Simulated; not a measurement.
## Glassy 80SiO2-20Li2O (mol %) (75 atoms): a reference run and its variants

Density of this cell: 2.43 g/cm³. The cell holds 75 atoms: 20 Si, 10 Li and 45 O. Its edges and angles: a = 9.737 Å, b = 9.737 Å, c = 9.737 Å, α = 90.0°, β = 90.0°, γ = 90.0°. 75 atoms (20 Si, 10 Li, 45 O) placed at random at 2.26 g/cm³, melted at 4000 K for 10 ps at fixed volume with the Morse and Coulomb pair potential with partial charges (Pedone, Malavasi, Menziani, Cormack and Segre, J. Phys. Chem. B 110, 11780 (2006)). Quenched from 1800 K to 300 K at 20 K/ps and fixed volume, held 10 ps at zero pressure.

Geometry: as in the input.

Reference run: Kohn-Sham DFT, PBE, PAW (set soft_2), plane waves, cutoff 420 eV, Γ point, fermi-dirac smearing of 0.05 eV.

- r.m.s. force component: 1.28 eV/Å
- pressure: 6.196 GPa
- gap (highest filled to lowest empty level): 3.42 eV
- SCF cycles: 9
- time: 9.8 s on 4 threads of Arm Neoverse V2, shared host

Q: Estimate how much each variant changes the results, and its time and memory.
- k-mesh 2×2×2
- dispersion D3(BJ)+ATM
- cutoff 300 eV
- support functions low
- functional RPBE
- accuracy high
- own harder PAW set (930 eV)
- support functions medium

Differences are against the plane-wave reference (Kohn-Sham DFT, PBE, PAW (set soft_2), plane waves), whose r.m.s. force component is 1.28 eV/Å. Energies are set beside the reference only for runs with its functional, potentials and electron count. The program adds a Pulay correction for the finite basis to its stress, so pressure follows the cutoff otherwise than in a code without one. Times are for 4 threads of Arm Neoverse V2, shared host. The reference's time includes grids, which some other runs skip.

| run | Δ force, r.m.s. (meV/Å) | share of r.m.s. force (%) | Δ energy (meV/atom) | Δ pressure (GPa) | Δ gap (eV) | cycles | time | host memory (GiB) |
| --- | --- | --- | --- | --- | --- | --- | --- | --- |
| reference | - | - | - | - | - | 9 | 9.8 s | 1.1 |
| k-mesh 2×2×2 | 6.54 | 0.511 | -1.59 | 0.0236 | 0.0061 | 9 | 75 s | 5.1 |
| dispersion D3(BJ)+ATM | 8.25 | 0.645 | - | -1.89 | 0 | 9 | 9.7 s | 1.1 |
| cutoff 300 eV | 20.1 | 1.57 | 252 | 0.0534 | -0.0407 | 10 | 6.4 s | 0.75 |
| support functions low | 0.633 | 0.0494 | -4.78 | 0.015 | 5.0e-4 | 12 | 91 s | 2.1 |
| functional RPBE | 66.2 | 5.18 | - | 3.22 | 0.123 | 9 | 9 s | 1.1 |
| accuracy high | 0.009 | 7.0e-4 | 0 | 0 | 0 | 11 | 10 s | 1.1 |
| own harder PAW set (930 eV) | 5.03 | 0.393 | - | -0.0691 | 0.0021 | 13 | 35 s | 3.1 |
| support functions medium | 0.587 | 0.0459 | -4.79 | 0.0156 | 4.0e-4 | 14 | 1.7 min | 2.2 |

Among the changes of functional, dispersion, potentials or spin set against this reference, functional RPBE moves the forces most, by 66 meV/Å r.m.s. (5.2 %). Among numerical settings the force difference runs from 0.009 meV/Å (accuracy high) to 20 meV/Å (cutoff 300 eV). At 75 atoms the fastest of the runs at a preset level, support functions low, takes roughly 9.3 times the time of plane waves (whose run also made extra analyses, so the like-for-like ratio is larger), in 12 SCF cycles against 9. Differences between support functions and plane waves include what basis error the plane-wave run still has. 

[Hosts, paths, dates, database ids (printed as entryN), source tags and the programs' standing remarks are cut or masked in the printed files.]
